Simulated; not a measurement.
## Ga_Mg in MgS (F-43m): charge-transition levels and formation energies

Charge states of Ga_Mg in MgS (F-43m), set against the band edges. Model: a cell of 54 host atoms with 1 Mg taken out and 1 Ga put in.

Main program and level: unnamed code; place-levels on r2SCAN runs: charge-transition levels and formation energies with image-charge correction and potential alignment at the atomic sites; PAW set soft_1.

## (1) The starting structure

The cell holds 54 atoms: 26 Mg, 27 S and 1 Ga. Cell: a = 12.014 Å, b = 12.014 Å, c = 12.014 Å, α = 60.0°, β = 60.0°, γ = 60.0°. It derives from MgS (space group F-43m). Nearest the centre at fractional (0.333, 0.667, 0.667): Ga35 at 0.00 Å, S34 at 2.45 Å, S30 at 2.45 Å, S18 at 2.45 Å, S36 at 2.45 Å, Mg29 at 4.00 Å, Mg13 at 4.00 Å, Mg25 at 4.00 Å.

Structure file:

```xyz
54
Lattice="0.0000 8.4952 8.4952 8.4952 0.0000 8.4952 8.4952 8.4952 0.0000" Properties=species:S:1:pos:R:3 pbc="T T T"
Mg    0.0000    0.0000    0.0000
S     1.4159    1.4159    1.4159
Mg    2.8317    2.8317    0.0000
S     4.2476    4.2476    1.4159
Mg    5.6634    5.6634    0.0000
S     7.0793    7.0793    1.4159
Mg    2.8317    0.0000    2.8317
S     4.2476    1.4159    4.2476
Mg    5.6634    2.8317    2.8317
S     7.0793    4.2476    4.2476
Mg    8.4952    5.6634    2.8317
S     9.9110    7.0793    4.2476
Mg    5.6634    0.0000    5.6634
S     7.0793    1.4159    7.0793
Mg    8.4952    2.8317    5.6634
S     9.9110    4.2476    7.0793
Mg   11.3269    5.6634    5.6634
S    12.7427    7.0793    7.0793
Mg    0.0000    2.8317    2.8317
S     1.4159    4.2476    4.2476
Mg    2.8317    5.6634    2.8317
S     4.2476    7.0793    4.2476
Mg    5.6634    8.4952    2.8317
S     7.0793    9.9110    4.2476
Mg    2.8317    2.8317    5.6634
S     4.2476    4.2476    7.0793
Mg    5.6634    5.6634    5.6634
S     7.0793    7.0793    7.0793
Mg    8.4952    8.4952    5.6634
S     9.9110    9.9110    7.0793
Mg    5.6634    2.8317    8.4952
S     7.0793    4.2476    9.9110
Mg    8.4952    5.6634    8.4952
S     9.9110    7.0793    9.9110
Ga   11.3269    8.4952    8.4952
S    12.7427    9.9110    9.9110
Mg    0.0000    5.6634    5.6634
S     1.4159    7.0793    7.0793
Mg    2.8317    8.4952    5.6634
S     4.2476    9.9110    7.0793
Mg    5.6634   11.3269    5.6634
S     7.0793   12.7427    7.0793
Mg    2.8317    5.6634    8.4952
S     4.2476    7.0793    9.9110
Mg    5.6634    8.4952    8.4952
S     7.0793    9.9110    9.9110
Mg    8.4952   11.3269    8.4952
S     9.9110   12.7427    9.9110
Mg    5.6634    5.6634   11.3269
S     7.0793    7.0793   12.7427
Mg    8.4952    8.4952   11.3269
S     9.9110    9.9110   12.7427
Mg   11.3269   11.3269   11.3269
S    12.7427   12.7427   12.7427
```

Known beforehand: the electronic dielectric constant, 4.14, and the static one, 6.73, computed on the host (DFPT, PBEsol, on the r2SCAN cell), and a cell off the functional's own equilibrium shifts the ionic part.

The cell's shortest repeat is 12.0 Å.

## (2) What was run first

A transition level is the Fermi level at which two charge states cost the same, so each charge needs its own total energy, at its own relaxed structure.

Each atom starts 0.05 Å or so off its site in a random direction: a symmetric start keeps its symmetry, and would miss off-centre moves and Jahn–Teller distortions. Forces are taken at one point at (¼, ¼, ¼). The cell holds 1 electron fewer than the neutral one, with a uniform background that keeps it neutral on the whole.

The sampling was tested on the host first: at the k-points planned (1x1x1 shifted 0.25 0.25 0.25) its energy lies 0.020 eV an atom from the dense-mesh value, under the bound of 0.02 eV set for this test; that bounds the host's error, not the defect's.

One state's input; the others differ in charge, spin, start and seed, and in occupations where the table says so.

File qp1.relax/input.yaml:

```yaml
crystal:
  lattice:
    - [0.0, 2.83172021, 2.83172021]
    - [2.83172021, 0.0, 2.83172021]
    - [2.83172021, 2.83172021, 0.0]
  atoms:
    - { symbol: Mg, position: [0.0, 0.0, 0.0] }
    - { symbol: S, position: [0.25, 0.25, 0.25] }
  supercell: [3, 3, 3]
  defects: [{ substitution: { at: 34, symbol: Ga } }]
total_charge: 1
basis:
  ecutwfc: 500
  xc_grid: 2
hamiltonian:
  xc: r2scan
  pseudopotentials: { kind: paw, paw: { folder: soft_1 } }
kpoints:
  mp_grid: { grid: [1, 1, 1], shift: [0.25, 0.25, 0.25] }
scf:
  occupations: { method: fixed }
  max_iter: 100
output:
  forces: true
  charged_corrections: { epsilon: 4.14, static_epsilon: 6.73 }
relax:
  f_tol: 0.02
  max_steps: 80
  random_displacement: { amplitude: 0.05, seed: 6375 }
checkpoint:
  write: "../qp1.relax.run"
  compress: false
  write_wavefunctions: true
  write_every: 100000
```

Started as:

```console
> dft run input.yaml --threads 4 --pin off --max-ram 15073MiB --backend cpu --events-out ev --progress --plain --runs-dir out
```

The relaxed structure is kept and the sampling changed to a 2×2×2 shifted mesh.

The run of this state that the levels use, under r2SCAN:

File qp1.point/input.yaml:

```yaml
crystal:
  checkpoint: "../qp1.relax.run"
  host: checkpoint
total_charge: 1
basis:
  ecutwfc: 500
  xc_grid: 2
hamiltonian:
  xc: r2scan
  pseudopotentials: { kind: paw, paw: { folder: soft_1 } }
kpoints:
  mp_grid: { grid: [2, 2, 2], shift: [0.5, 0.5, 0.5] }
scf:
  occupations: { method: fermi_dirac, width: 0.01 }
  max_iter: 100
output:
  forces: true
  eigenvalues: true
  charged_corrections:
    epsilon: 4.14
    static_epsilon: 6.73
    defect_position: [0.333333, 0.666667, 0.666667]
  eigenstates: { localisation: true }
  populations: true
  band_densities: [{ bands: [v1, v1] }, { bands: [c1, c1] }]
  write_density: true
  write_potential: true
  volumetric_format: npy
  elf: true
checkpoint:
  read: "../qp1.relax.run"
  write: "../qp1.point.run"
  compress: false
  write_wavefunctions: false
  write_every: 100000
```

Relaxations under r2SCAN at one point at (¼, ¼, ¼); times on 4 threads of Arm Neoverse V2, shared host:

```tsv
charge	moment (μB)	occupations	outcome	steps	largest displacement against the far atoms (Å)	time
0	1	fixed	converged	4	0.05	4.8 min
+1	0	fixed	converged	4	0.14	2.1 min
```

Single points under r2SCAN at a 2×2×2 shifted mesh; times on 4 threads of Arm Neoverse V2, shared host:

```tsv
charge	moment (μB)	occupations	outcome	time
0	1	fermi-dirac	converged	7.4 min
+1	0	fermi-dirac	converged	2.9 min
```

Distances (Å) from Ga35 to the nearest atoms after relaxation with r2SCAN:

```tsv
charge	moment (μB)	1.	2.	3.	4.	5.	6.
0	1	S 2.48	S 2.48	S 2.48	S 2.49	Mg 3.98	Mg 3.98
+1	0	S 2.32	S 2.32	S 2.32	S 2.32	Mg 4.02	Mg 4.02
```

## (3) place-levels, r2SCAN

A charged cell interacts with its images and the background, and its potential has another zero than the host's. place-levels removes the first by a point-charge model, screened by the static dielectric constant since the ions have relaxed around the charge, and the second by comparing potentials at atoms far from the defect.

The host is a run of the defect-free crystal in the same cutoffs, grids and k-points, so that basis and sampling errors cancel in part in the differences. The host is run in a cell of 2 atoms on a matching mesh. Its band edges are searched through the zone by a band path, so the gap is smaller than, or equal to, that on the mesh. Chemical potentials are energies per atom of Mg (hcp) and Ga (alpha-Ga (Cmce)), run with the same functional and cutoff.

File levels.point.yaml:

```yaml
host:
  run: host.point.run
states: [q0_M1.point.run, qp1.point.run]
geometry_from:
  q0_M1.point.run: q0_M1.relax.run
  qp1.point.run: qp1.relax.run
  host.point.run: host.relax.run
chemical_potentials:
  Mg:
    energy: -1926.407918
    dataset: "<sha256 of the dataset>"
  Ga:
    energy: -3790.270342
    dataset: <sha256 of the dataset>
epsilon: 4.14
static_epsilon: 6.73
vertical:
  - { from: qp1.point.run, to: qp1.point_neutral.run }
```

Started as:

```console
> dft place-levels levels.point.yaml -- --threads 4 --pin off --max-ram 15073MiB
```

Numbers of over 12 decimals in the logs are rounded to 6 here.

Output:

```text
[... repeated set-up lines and file paths are left out, and long positions are rounded to six places ...]
(+1/0) 3.333 eV above the valence edge, 0.809 eV under the conduction edge
formation energy of charge +1: -0.147 eV with the Fermi level at the valence edge
formation energy of charge 0: +3.186 eV with the Fermi level at the valence edge
vertical +1 to 0: no energy, since no alignment is typed
  the change from vertical[0].from (qp1.point.run) to vertical[0].to (qp1.point_neutral.run): by its potential at epsilon 4.14 it stands at 0.399 0.732 0.733, with an rms radius of about 2.5 Å (1.4 1.4 1.4 Å across the planes of the cell's vectors); [...]
  edges by r2scan, gap 4.143 eV; the host is sampled to repeats of 24.03 Å
  the defect's cells are sampled to repeats of 24.03 Å, like sampling
  charge +1: -78425.5084 eV with its correction of +0.312 eV, at epsilon 6.73, aligned at sites: +0.0233 eV, mean over 19 atomic sites at or beyond 6.01 Å from the defect at [0.3333, 0.6667, 0.6667], with +0.000000 for the charge's moments and without [...]
  charge 0: +0.000 eV for its dipole among its images, +0.000 omitted
  of states[1] (qp1.point.run): its alignment with the host at atomic sites is doubtful: the mean over the far sites moves by -0.1066 eV from their farther parts to their nearer, more than 0.05 eV. [...]
  of states[0] (q0_M1.point.run): stability_check_not_made
  of vertical[0].to (qp1.point_neutral.run): its moments are held at its close (magnetization.spin_locking), by a field of 0.054 eV a Bohr magneton, and its energy and levels are of the state that this holds: a run that lets them go can end lower; [...]
```

The job ended after 0.18 s (4 threads of Arm Neoverse V2, shared host).

Levels between the charges placed, in eV above the valence top:

```tsv
	gap (eV)	(+1/0)
r2SCAN	4.14	3.33
```

Corrections by state:

```tsv
charge	moment (μB)	image terms and alignment (eV)	band filling (eV)	ε used	over the lowest of its charge, as the program ranks them, band filling apart (eV)
+1	0.0	0.312	-	6.73	0.000
0	1.0	0.000	-	-	0.000
```

The charged structures listed were also run neutral, and place-levels reads from each pair, by the potential or the spins, how wide the charge is by which they differ; that can be the carrier of either run.

```tsv
charge	rms radius (Å)	spread where it is widest against the cell (Å)	wide from (Å)	reading
+1	2.5	1.42	1.70	narrow
```

The neutral runs of these pairs need not share the spin of the lowest neutral state, and very wide values only mean spread over the cell.

From the program's caveats on the states, each cut to its opening words:

- charge +1: its alignment with the host at atomic sites is doubtful: the mean over the far sites moves by -0.1066 eV from their farther parts to their nearer, more than [...]
- charge 0 (1 μB): flagged: stability check not made

The host's formation energy from the elements is -1.647 eV per atom; it sets how far the chemical potentials can move.

Limit set by the element alone; other compounds of these elements are not counted. Chemical potentials from the elements' reference states: Mg 0.00 eV, S -3.29 eV, Ga 0.00 eV. Formation energy by charge state (Mg-rich; gap 4.14 eV):

```tsv
charge	at valence top (eV)	at conduction bottom (eV)	correction included (eV)
+1	-0.15	4.00	0.31
0	3.19	3.19	0.00
```

Fermi level (eV), lowest formation energy (eV) and a bar from the least value:
```
     0.00      -0.15 
     0.38       0.23 ###
     0.75       0.61 #######
     1.13       0.98 ##########
     1.51       1.36 ##############
     1.88       1.73 #################
     2.26       2.11 ####################
     2.64       2.49 ########################
     3.01       2.87 ###########################
     3.39       3.19 ##############################
     3.77       3.19 ##############################
     4.14       3.19 ##############################
```

Limit set by the element alone; other compounds of these elements are not counted. Chemical potentials from the elements' reference states: S 0.00 eV, Mg -3.29 eV, Ga 0.00 eV. Formation energy by charge state (S-rich; gap 4.14 eV):

```tsv
charge	at valence top (eV)	at conduction bottom (eV)	correction included (eV)
+1	-3.44	0.70	0.31
0	-0.11	-0.11	0.00
```

(Fermi level (eV), lowest formation energy (eV)): (0.00, -3.44), (0.38, -3.07), (0.75, -2.69), (1.13, -2.31), (1.51, -1.94), (1.88, -1.56), (2.26, -1.18), (2.64, -0.80), (3.01, -0.43), (3.39, -0.11), (3.77, -0.11), (4.14, -0.11)

## (4) Effect of the sampling

The relaxations' own energies give the levels at their sampling, for comparison.

File levels.relax_mesh.yaml:

```yaml
host:
  run: host.relax.run
states: [q0_M1.relax.run, qp1.relax.run]
chemical_potentials:
  Mg:
    energy: -1926.407918
    dataset: "<sha256 of the dataset>"
  Ga:
    energy: -3790.270342
    dataset: <sha256 of the dataset>
```

Started as:

```console
> dft place-levels levels.relax_mesh.yaml -- --threads 4 --pin off --max-ram 15073MiB
```

Output:

```text
(+1/0) 3.187 eV above the valence edge, 0.945 eV under the conduction edge
formation energy of charge +1: -0.097 eV with the Fermi level at the valence edge
formation energy of charge 0: +3.090 eV with the Fermi level at the valence edge
  edges by r2scan, gap 4.131 eV; the host is sampled to repeats of 12.01 Å
[... the lines on each state left out ...]
```

Elapsed: 0.07 s, on 4 threads.

Levels between neighbouring charges, in eV above the valence top:

```tsv
	gap (eV)	(+1/0)
one point at (¼, ¼, ¼)	4.13	3.19
a 2×2×2 shifted mesh	4.14	3.33
```

Going from one point at (¼, ¼, ¼) to a 2×2×2 shifted mesh moves the levels that carry no band-filling term by up to 0.15 eV and formation energies against the elements by up to 0.10 eV.

## (5) Another choice

A choice is tested by changing it alone.

levels.try1.yaml is levels.point.yaml with these lines changed:

```diff
-epsilon: 4.14
-static_epsilon: 6.73
+epsilon: 5.51
+static_epsilon: 8.95
```

Started as:

```console
> dft place-levels levels.try1.yaml -- --threads 4 --pin off --max-ram 15073MiB
```

Output:

```text
(+1/0) 3.381 eV above the valence edge, 0.762 eV under the conduction edge
formation energy of charge +1: -0.195 eV with the Fermi level at the valence edge
formation energy of charge 0: +3.186 eV with the Fermi level at the valence edge
vertical +1 to 0: no energy, since no alignment is typed
  edges by r2scan, gap 4.143 eV; the host is sampled to repeats of 24.03 Å
[... the lines on each state left out ...]
```

The job ended after 0.18 s (4 threads of Arm Neoverse V2, shared host).

The change: dielectric constants a third too high.

Levels in eV above the valence top; the changed ones are not the defect's:

```tsv
	gap (eV)	(+1/0)
changed	4.14	3.38
as set up	4.14	3.33
```

The largest shift is 0.05 eV.

## (6) Summary of results

```json
{
  "gap of the host": "4.14 eV (r2SCAN)",
  "level (plus 1/0)": "3.33 eV above the valence top",
  "lowest of the charges placed, just above the valence top (0.02 eV)": "+1",
  "lowest of the charges placed, just below the conduction bottom (0.02 eV)": "0",
  "lowest formation energy at mid-gap of the charges run, Mg-rich": "1.92 eV",
  "lowest formation energy at mid-gap of the charges run, S-rich": "-1.37 eV"
}
```

In words: Of the charges placed (0 and +1), the lowest changes at 3.33 eV (+1/0) above the valence top, in a gap of 4.14 eV. Charges above +1 and below 0 were not placed, so these runs say nothing of levels that involve them. States placed: +1 at 0 μB; 0 at 1 μB. Other spin states or structures, where not listed, weren't placed. Ga is taken at its element; compounds, which aren't counted here, bound the chemical potentials and would shift these formation energies. The lowest formation energy (S-rich) is negative across the gap, so the defect would form by itself: these chemical potentials lie beyond what competing compounds allow, or the host is unstable against it. Going from one point at (¼, ¼, ¼) to a 2×2×2 shifted mesh moves the levels that carry no band-filling term by up to 0.15 eV and formation energies against the elements by up to 0.10 eV. The program doubts the alignment of potentials for at least one state, a sign that the cell is small. Limits: r2SCAN makes the gap too small and tends to spread out bound carriers; force components of up to 0.10 eV/Å remain in a run at the final settings.

[Logs are printed without paths, hosts, clocks, repeated set-up lines and the standing remarks that a program may print on its own settings, such as how far it seeks lower states.]

[Hosts, paths, dates, database ids (printed as entryN), source tags and the programs' standing remarks are cut or masked in the printed files.]

[Where a table of states has a column of steps, it counts the stored structures, which are thinned; the runs took as many ionic steps or more.]

[A defect's name tells the site on which it was built; relaxed atoms can leave that site.]

[For some hosts the program warned that the k-mesh of the response run may be too coarse for force constants and the static dielectric constant; such warnings are not shown here.]
